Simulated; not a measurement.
# Band gap of Ge3N4 (P6_3/m) from density functionals to GW, part 2 of 2

Aim: the gap of Ge3N4 (P6_3/m) at several levels of theory on one structure, with the time that each takes.

Density functionals, hybrids and G0W0, plane waves, PAW. Known limits of the many-body steps: finite bands, screening cutoff and k mesh; no spin-orbit coupling in G0W0.

So far. Step 6 (HSE06 on the 3×3×6 mesh): Over mesh and listed points the gap is 3.667 eV, direct, at k = Γ. HSE06 against PBE: 3.667 − 2.161 = +1.506 eV. The runs also differ in mesh (6×6×8 and 3×3×6), so how much of this comes from the functional alone is not known. Step 7 (PBE0 on the 3×3×6 mesh): Over mesh and listed points the gap is 4.394 eV, direct, at k = Γ. PBE0 against HSE06: 4.394 − 3.667 = +0.727 eV, with the same mesh, files and cutoff, and both edges at the same k points.

In doubt: masses and optical values from hybrid runs of this build are listed as unsure (steps 10, 11), which bears on the screening that GW takes from such a start.

## Step 8: DDH-PBE0 on the 3×3×6 mesh

The input asks for a share of exact exchange of one over the crystal's ε∞, which the program works out first.

This step: DFT, dielectric-dependent PBE0 (fraction 1/eps_inf of PBE), plane waves, PAW.

Input file input.yaml:

```yaml
crystal:
  lattice:
    - [8.0509314886, 0.0, 0.0]
    - [-4.0254657443, 6.9723111933, 0.0]
    - [0.0, 0.0, 3.08352139]
  atoms:
    - { symbol: Ge, position: [0.8291483, 0.2354845, 0.75] }
    - { symbol: Ge, position: [0.5936638, 0.8291483, 0.25] }
    - { symbol: Ge, position: [0.2354845, 0.4063362, 0.25] }
    - { symbol: Ge, position: [0.7645155, 0.5936638, 0.75] }
    - { symbol: Ge, position: [0.4063362, 0.1708517, 0.75] }
    - { symbol: Ge, position: [0.1708517, 0.7645155, 0.25] }
    - { symbol: "N", position: [0.66666667, 0.33333333, 0.75] }
    - { symbol: "N", position: [0.33333333, 0.66666667, 0.25] }
    - { symbol: "N", position: [0.6696316, 0.97271698, 0.75] }
    - { symbol: "N", position: [0.69691462, 0.6696316, 0.25] }
    - { symbol: "N", position: [0.97271698, 0.30308538, 0.25] }
    - { symbol: "N", position: [0.02728302, 0.69691462, 0.75] }
    - { symbol: "N", position: [0.3303684, 0.02728302, 0.25] }
    - { symbol: "N", position: [0.30308538, 0.3303684, 0.75] }
  host: atoms
kpoints:
  mp_grid: { grid: [3, 3, 6] }
  band_path:
    path:
      - [0.0, 0.0, 0.0]
      - [0.5, 0.0, 0.0]
      - [0.33333333, 0.33333333, 0.0]
      - [0.0, 0.0, 0.5]
      - [0.5, 0.0, 0.5]
      - [0.33333333, 0.33333333, 0.5]
    npoints: 1
hamiltonian:
  xc:
    exchange: pbe
    correlation: pbe
    exx: { coeff: inverse_dielectric }
scf:
  occupations: { method: fixed }
  n_extra_bands: 8
output:
  eigenvalues: true
```

On the command line:

```sh
dft run input.yaml --threads 2 --pin off --max-ram 92160MiB --backend cuda --events-out ev --progress --plain --runs-dir out --devices 1 --max-vram 13GiB  # rebuilt from the run's record
```

Numbers of over 12 decimals in the logs are rounded to 6 here.

The program printed:

```text
[...]
the fraction of exact exchange is that of a crystal of Ge6N8
GPUs: using 1 of 1 available (devices: 1).
[...]
a weight of exact exchange comes from the crystal, and the text's number only plans the run
Solving k-mesh 6×6×6 for the fraction of exact exchange
[...]
Fermi energy:    7.830071 eV
[...]
--- Band table (eV; the first three rows and the last of 12) ---
  k-point 0: bands = [... 58 lower, 7.0166, 7.3503, 7.6190, 7.8301, 11.7321, 13.1308, 13.1308, 13.2768, ... 4 higher]
  k-point 1: bands = [... 58 lower, 6.9130, 6.9130, 6.9175, 7.7653, 13.0182, 14.1519, 14.1519, 15.1702, ... 4 higher]
  k-point 2: bands = [... 58 lower, 6.5424, 6.6983, 6.6983, 7.4289, 14.0286, 14.0286, 14.7822, 15.1450, ... 4 higher]
  k-point 11: bands = [... 58 lower, 6.7420, 6.7420, 6.8058, 6.8058, 13.6492, 13.6492, 14.7003, 14.7003, ... 4 higher]
[key lines of the parts left out:]
Free energy (F): -28846.398892 eV
```

The job ended after 3.9 min (1 × NVIDIA H100 80GB HBM3 (shared by 6 runs) with 2 threads of AMD EPYC 7R13 (Zen 3), shared host; peak memory 6.1 GiB; 6 min of CPU time).

This step gave:

```
gap                     : 3.902 eV
valence top at          : Γ
conduction bottom at    : Γ
least direct gap        : 3.902 eV
exact-exchange fraction : 0.1963
```

Over mesh and listed points the gap is 3.902 eV, direct, at k = Γ. DDH-PBE0 against PBE0: 3.902 − 4.394 = −0.492 eV, with the same mesh, files and cutoff, and both edges at the same k points.

## Step 9: G0W0@PBE, 3×3×4 mesh, 795 empty bands, screening to 160 eV

G0W0 replaces the xc potential by a self-energy built once from the orbitals of the start. Levels are corrected in the window of bands that the input names, at points of the mesh.

This step: G0W0 on PBE, plane waves, PAW.

Edit input.yaml of step 8 so:

```diff
@@ -20,23 +20,13 @@
     - { symbol: "N", position: [0.30308538, 0.3303684, 0.75] }
-  host: atoms
 kpoints:
-  mp_grid: { grid: [3, 3, 6] }
-  band_path:
-    path:
-      - [0.0, 0.0, 0.0]
-      - [0.5, 0.0, 0.0]
-      - [0.33333333, 0.33333333, 0.0]
-      - [0.0, 0.0, 0.5]
-      - [0.5, 0.0, 0.5]
-      - [0.33333333, 0.33333333, 0.5]
-    npoints: 1
+  mp_grid: { grid: [3, 3, 4] }
 hamiltonian:
-  xc:
-    exchange: pbe
-    correlation: pbe
-    exx: { coeff: inverse_dielectric }
+  xc: pbe
 scf:
   occupations: { method: fixed }
-  n_extra_bands: 8
-output:
-  eigenvalues: true
+gw:
+  n_empty_bands: 795
+  ecut_chi: 160.0
+  qp_bands: [v4, c4]
+  qp_kpoints: band_edges
+  screening: { model: contour_deformation }
```

The program printed:

```text
GPUs: using 1 of 1 available (devices: 1).
[...]
GPU FFT provider: cuFFT
GPU libraries: cuBLAS 13.8.2, cuFFT 12.4.0, cuSOLVER 12.3.4
Crystal: 14 atoms, lattice volume = 173.089 Å³
Basis set: ecut = 420 eV, 3377 PW (Γ)
Bands: 76, of which v1, the nominal top of the filled ones, is band 62 counted from 1 (61 counted from 0)
Symmetry: 12 space group operations
[...]
k-points: 9 of 36
[...]
0    66     12.5878    -9.5351    -4.5236   -14.6742  0.8170    13.2068    13.2032  root
[...]
8    63     12.9077   -10.9436    -4.5223   -16.1671  0.8116    13.6133    13.6088  root
     8    64     12.9077   -10.9436    -4.5223   -16.1671  0.8116    13.6133    13.6088  root
     8    65     13.9287   -10.8353    -4.6029   -16.2002  0.8052    14.6968    14.6908  root
     8    66     13.9287   -10.8353    -4.6029   -16.2002  0.8052    14.6968    14.6908  root
[key lines of the parts left out:]
SCF converged after 8 iterations
Free energy (F): -28841.831923 eV
Fermi energy:    8.881377 eV
```

The job ended after 39 s (1 × NVIDIA H100 80GB HBM3 (shared by 6 runs) with 2 threads; peak memory 2.4 GiB; 58 s of CPU time).

This step gave:

* bands summed: 857
* RPA ε∞ on this mesh (eigenvalues): 4.874, 4.874, 5.496
* plane waves in the screening matrix: 793
* G0W0 gap over the corrected points: 3.639 eV
* k of the valence top: 0, 0, 0
* k of the conduction bottom: 0, 0, 0
* starting gap on the mesh: 2.161 eV
* Z at the valence top: 0.7634
* Z at the conduction bottom: 0.8046
* least direct G0W0 gap over the corrected points: 3.639 eV

Over 8 of 9 irreducible mesh points the G0W0 gap is 3.639 eV, direct, at k = Γ. The PBE gap of this run on the mesh is 2.161 eV. The two states that bound the G0W0 gap lie that far apart at the start, so the correction of the gap is 3.639 − 2.161 = +1.478 eV.

## Step 10: G0W0@HSE06, 3×3×4 mesh, 369 empty bands, screening to 96 eV

This step: G0W0 on HSE06, plane waves, PAW.

Edit input.yaml of step 9 so:

```diff
@@ -23,3 +23,3 @@
 hamiltonian:
-  xc: pbe
+  xc: hse06
 scf:
@@ -27,4 +27,4 @@
 gw:
-  n_empty_bands: 795
-  ecut_chi: 160.0
+  n_empty_bands: 369
+  ecut_chi: 96
   qp_bands: [v4, c4]
```

The program printed:

```text
GPUs: using 1 of 1 available (devices: 1).
[...]
GPU FFT provider: cuFFT
GPU libraries: cuBLAS 13.8.2, cuFFT 12.4.0, cuSOLVER 12.3.4
Crystal: 14 atoms, lattice volume = 173.089 Å³
Basis set: ecut = 420 eV, 3377 PW (Γ)
Bands: 76, of which v1, the nominal top of the filled ones, is band 62 counted from 1 (61 counted from 0)
Symmetry: 12 space group operations
[...]
k-points: 9 of 36
[...]
0    65     12.9902   -10.5447    -4.0504   -15.2908  0.8364    13.6888    13.6858  root
     0    66     13.1164    -8.9682    -4.0856   -13.6211  0.8442    13.6858    13.6837  root
[...]
8    63     13.4953   -10.3466    -4.0551   -15.0613  0.8395    14.1577    14.1550  root
     8    64     13.4953   -10.3466    -4.0551   -15.0613  0.8395    14.1577    14.1550  root
     8    65     14.5448   -10.2551    -4.1039   -15.0686  0.8349    15.2577    15.2544  root
     8    66     14.5448   -10.2551    -4.1039   -15.0686  0.8349    15.2577    15.2544  root
[key lines of the parts left out:]
Free energy (F): -28847.096909 eV
Fermi energy:    7.929239 eV
```

Run time: 64 s. Hardware: 1 × NVIDIA H100 80GB HBM3 (shared by 6 runs) with 2 threads; peak memory 2.3 GiB; 91 s of CPU time.

Numbers from this step:

| Item | Value |
| --- | --- |
| bands summed | 431 |
| RPA ε∞ on this mesh (eigenvalues) | 3.929, 3.929, 4.335 |
| plane waves in the screening matrix | 377 |
| G0W0 gap over the corrected points | 4.310 eV |
| k of the valence top | 0, 0, 0 |
| k of the conduction bottom | 0, 0, 0 |
| starting gap on the mesh | 3.676 eV |
| Z at the valence top | 0.7985 |
| Z at the conduction bottom | 0.8348 |
| least direct G0W0 gap over the corrected points | 4.310 eV |

Over 8 of 9 irreducible mesh points the G0W0 gap is 4.310 eV, direct, at k = Γ. The HSE06 gap of this run on the mesh is 3.676 eV. The two states that bound the G0W0 gap lie that far apart at the start, so the correction of the gap is 4.310 − 3.676 = +0.634 eV. G0W0@HSE06 against G0W0@PBE with 431 bands (a further run, in the table below): 4.310 − 3.642 = +0.668 eV, with the same mesh, files and cutoffs, and both edges at the same k points.

## Step 11: G0W0@PBE0, 3×3×4 mesh, 369 empty bands, screening to 96 eV

This step: G0W0 on PBE0, plane waves, PAW.

Edit input.yaml of step 10 so:

```diff
@@ -23,3 +23,3 @@
 hamiltonian:
-  xc: hse06
+  xc: pbe0
 scf:
```

The program printed:

```text
GPUs: using 1 of 1 available (devices: 1).
[...]
GPU FFT provider: cuFFT
GPU libraries: cuBLAS 13.8.2, cuFFT 12.4.0, cuSOLVER 12.3.4
Crystal: 14 atoms, lattice volume = 173.089 Å³
Basis set: ecut = 420 eV, 3377 PW (Γ)
Bands: 76, of which v1, the nominal top of the filled ones, is band 62 counted from 1 (61 counted from 0)
Symmetry: 12 space group operations
[...]
k-points: 9 of 36
[...]
0    65     13.3510   -10.5387    -3.9509   -14.9287  0.8448    13.7912    13.7901  root
     0    66     13.4817    -8.9577    -3.9833   -13.2442  0.8523    13.7853    13.7848  root
[...]
8    63     13.8583   -10.3363    -3.9561   -14.6911  0.8477    14.2578    14.2570  root
     8    64     13.8583   -10.3363    -3.9561   -14.6911  0.8477    14.2578    14.2570  root
     8    65     14.9161   -10.2433    -4.0003   -14.6884  0.8435    15.3621    15.3609  root
     8    66     14.9161   -10.2433    -4.0003   -14.6884  0.8435    15.3621    15.3609  root
[key lines of the parts left out:]
Free energy (F): -28847.665725 eV
Fermi energy:    7.534177 eV
```

It took 2.1 min on 1 × NVIDIA H100 80GB HBM3 (shared by 6 runs) with 2 threads; peak memory 2.3 GiB; 2.8 min of CPU time.

This step gave:

```yaml
bands_summed: 431
rpa_eps_infinity_on_this_mesh_eigenvalues: 3.708, 3.708, 4.055
plane_waves_in_the_screening_matrix: 377
g0w0_gap_over_the_corrected_points: 4.519 eV
k_of_the_valence_top: 0, 0, 0
k_of_the_conduction_bottom: 0, 0, 0
starting_gap_on_the_mesh: 4.409 eV
z_at_the_valence_top: 0.8087
z_at_the_conduction_bottom: 0.8432
least_direct_g0w0_gap_over_the_corrected_points: 4.519 eV
```

Over 8 of 9 irreducible mesh points the G0W0 gap is 4.519 eV, direct, at k = Γ. The PBE0 gap of this run on the mesh is 4.409 eV. The two states that bound the G0W0 gap lie that far apart at the start, so the correction of the gap is 4.519 − 4.409 = +0.110 eV. G0W0@PBE0 against G0W0@HSE06 with 431 bands: 4.519 − 4.310 = +0.209 eV, with the same mesh, files and cutoffs, and both edges at the same k points. The program's warnings for this run: coarse exchange mesh.

## Step 12: Gap and time by level

Each gap is the least one over the points named; times are wall times on shared hosts, not benchmarks. A G0W0 time includes the run's own self-consistent start. Runs with listed points see these and the mesh alone, so an edge that moves elsewhere is missed. Rows marked * are further runs, not shown as steps, whose inputs differ from the G0W0 step on the same start in the columns given; solver thresholds can differ too.

| level | mesh | files, cutoff | bands summed, screening | points | gap (eV) | valence top | conduction bottom | least direct gap (eV) | time |
| --- | --- | --- | --- | --- | --- | --- | --- | --- | --- |
| LDA | 6×6×8 | soft_2 PAW, 420 eV | - | mesh and listed points | 2.132 | Γ | Γ | 2.132 | 6.3 s |
| PBEsol | 6×6×8 | soft_2 PAW, 420 eV | - | mesh and listed points | 2.116 | Γ | Γ | 2.116 | 8.2 s |
| PBE | 6×6×8 | soft_2 PAW, 420 eV | - | mesh and path | 2.161 | Γ | Γ | 2.161 | 7.8 s |
| PBE+SOC | 6×6×8 | soft_2 PAW, 420 eV | - | mesh and listed points | 2.161 | Γ | Γ | 2.161 | 9.4 s |
| HSE06 | 3×3×6 | soft_2 PAW, 420 eV | - | mesh and listed points | 3.667 | Γ | Γ | 3.667 | 50 s |
| PBE0 | 3×3×6 | soft_2 PAW, 420 eV | - | mesh and listed points | 4.394 | Γ | Γ | 4.394 | 57 s |
| DDH-PBE0 | 3×3×6 | soft_2 PAW, 420 eV | - | mesh and listed points | 3.902 | Γ | Γ | 3.902 | 3.9 min |
| G0W0@PBE* | 3×3×4 | soft_2 PAW, 420 eV | 192, 48 eV | 8 of 9 irreducible mesh points | 3.471 | Γ | Γ | 3.471 | 8.4 s |
| G0W0@PBE* | 3×3×4 | soft_2 PAW, 420 eV | 431, 96 eV | 8 of 9 irreducible mesh points | 3.642 | Γ | Γ | 3.642 | 18 s |
| G0W0@PBE | 3×3×4 | soft_2 PAW, 420 eV | 857, 160 eV | 8 of 9 irreducible mesh points | 3.639 | Γ | Γ | 3.639 | 39 s |
| G0W0@HSE06 | 3×3×4 | soft_2 PAW, 420 eV | 431, 96 eV | 8 of 9 irreducible mesh points | 4.310 | Γ | Γ | 4.310 | 64 s |
| G0W0@PBE0 | 3×3×4 | soft_2 PAW, 420 eV | 431, 96 eV | 8 of 9 irreducible mesh points | 4.519 | Γ | Γ | 4.519 | 2.1 min |

## Step 13: Results

* LDA, over mesh and listed points: 2.132 eV
* PBEsol, over mesh and listed points: 2.116 eV
* PBE, over mesh and path: 2.161 eV
* PBE+SOC, over mesh and listed points: 2.161 eV
* HSE06, over mesh and listed points: 3.667 eV
* PBE0, over mesh and listed points: 4.394 eV
* DDH-PBE0, over mesh and listed points: 3.902 eV
* G0W0@PBE (857 bands, 3×3×4), over 8 of 9 irreducible mesh points: 3.639 eV
* G0W0@HSE06, over 8 of 9 irreducible mesh points: 4.310 eV
* G0W0@PBE0, over 8 of 9 irreducible mesh points: 4.519 eV
* known limits: finite bands, screening cutoff and k mesh; no spin-orbit coupling in G0W0

**Reading.** The rows run from 2.116 eV (PBEsol) to 4.519 eV (G0W0@PBE0). They differ in mesh, bands and screening cutoff of G0W0 and the points over which the gap was sought as well as in level, so only pairs that share these are like for like. PBEsol against LDA: 2.116 − 2.132 = −0.016 eV, with the same mesh, files and cutoff, and both edges at the same k points. PBE against PBEsol: 2.161 − 2.116 = +0.045 eV, with the same mesh, files and cutoff, and both edges at the same k points. PBE+SOC against PBE: 2.161 − 2.161 = +0.000 eV, with the same mesh, set of files (read in its fully relativistic form for the spin-orbit run) and cutoff, and both edges at the same k points. The spin-orbit run sees mesh and listed points alone, so its gap is an upper bound: the coupling can move an edge off these points, and the change over the zone, its sign included where it is small, is not known. PBE0 against HSE06: 4.394 − 3.667 = +0.727 eV, with the same mesh, files and cutoff, and both edges at the same k points. DDH-PBE0 against PBE0: 3.902 − 4.394 = −0.492 eV, with the same mesh, files and cutoff, and both edges at the same k points. G0W0@HSE06 against G0W0@PBE with 431 bands: 4.310 − 3.642 = +0.668 eV, with the same mesh, files and cutoffs, and both edges at the same k points. G0W0@PBE0 against G0W0@HSE06 with 431 bands: 4.519 − 4.310 = +0.209 eV, with the same mesh, files and cutoffs, and both edges at the same k points. The dielectric-dependent hybrid took 0.196 of exact exchange, against 0.25 in PBE0. G0W0@PBE (857 bands, 3×3×4) moves the gap of its own start on the mesh by 3.639 − 2.161 = +1.478 eV, between the same two levels. Both edges that PBE shows over mesh and path lie at k points where levels were corrected. Levels at other points were not corrected, so a lower G0W0 gap elsewhere in the zone is not ruled out. G0W0@HSE06 moves the gap of its own start on the mesh by 4.310 − 3.676 = +0.634 eV, between the same two levels. Both edges that HSE06 shows over mesh and listed points lie at k points where levels were corrected. Levels at other points were not corrected, so a lower G0W0 gap elsewhere in the zone is not ruled out. G0W0@PBE0 moves the gap of its own start on the mesh by 4.519 − 4.409 = +0.110 eV, between the same two levels. Both edges that PBE0 shows over mesh and listed points lie at k points where levels were corrected. Levels at other points were not corrected, so a lower G0W0 gap elsewhere in the zone is not ruled out. What spin-orbit coupling does to the G0W0 levels was not computed, so no sum with the G0W0 gap is formed. For G0W0@PBE: from 192 bands and 48 eV to 857 bands and 160 eV the gap moves by 3.639 − 3.471 = +0.168 eV (rung by rung 3.471, 3.642, 3.639 eV); bands and screening cutoff rise together, so their parts are not told apart. The gap turns back along the series (3.471, 3.642, 3.639 eV), so no line is drawn and the limit is not known. The other G0W0 rows are shown at one basis each (431 bands), so their distance from the limit is not known here. For G0W0@PBE0: the program's warnings for this run: coarse exchange mesh. The G0W0 runs are scalar-relativistic. No pair of G0W0 runs that differ in the mesh alone is shown (3×3×4 is a supercell whose nearest images lie 12 Å apart), so the error from the mesh is not known here. G0W0@PBE runs of this series with other atomic data on the same mesh, not shown as steps, give 3.665 eV (hard PAW, 870 eV, 431 bands, screening to 96 eV; the table's row with the same empty bands and screening cutoff has 3.642 eV); where bands and cutoffs differ too, the part of the files is not isolated.

[Paths, hosts, dates, memory and timing lines, banners, echoed tables and standing remarks are left out of the program output.]

[Logs are printed without paths, hosts, clocks, repeated set-up lines and the standing remarks that a program may print on its own settings, such as how far it seeks lower states.]

[Runs of the session that timed out or met a known fault of the program may be left out.]

[Cells called generated may have been cut or substituted from an entry of the Crystallography Open Database or the Materials Project.]

[Hosts, paths, dates, database ids (printed as entryN), source tags and the programs' standing remarks are cut or masked in the printed files.]

[Where an RPA ε∞ is given, it is that of the G0W0 mesh and is not shown converged in it. Names of k-points follow the symmetry that the program found, which can be lower than the space group named. Band edges on a path are those of the sampled points; other points can move an edge, and change direct to indirect where valleys lie close.]

[Hybrid gaps are those of their k-mesh and are not shown converged in it.]
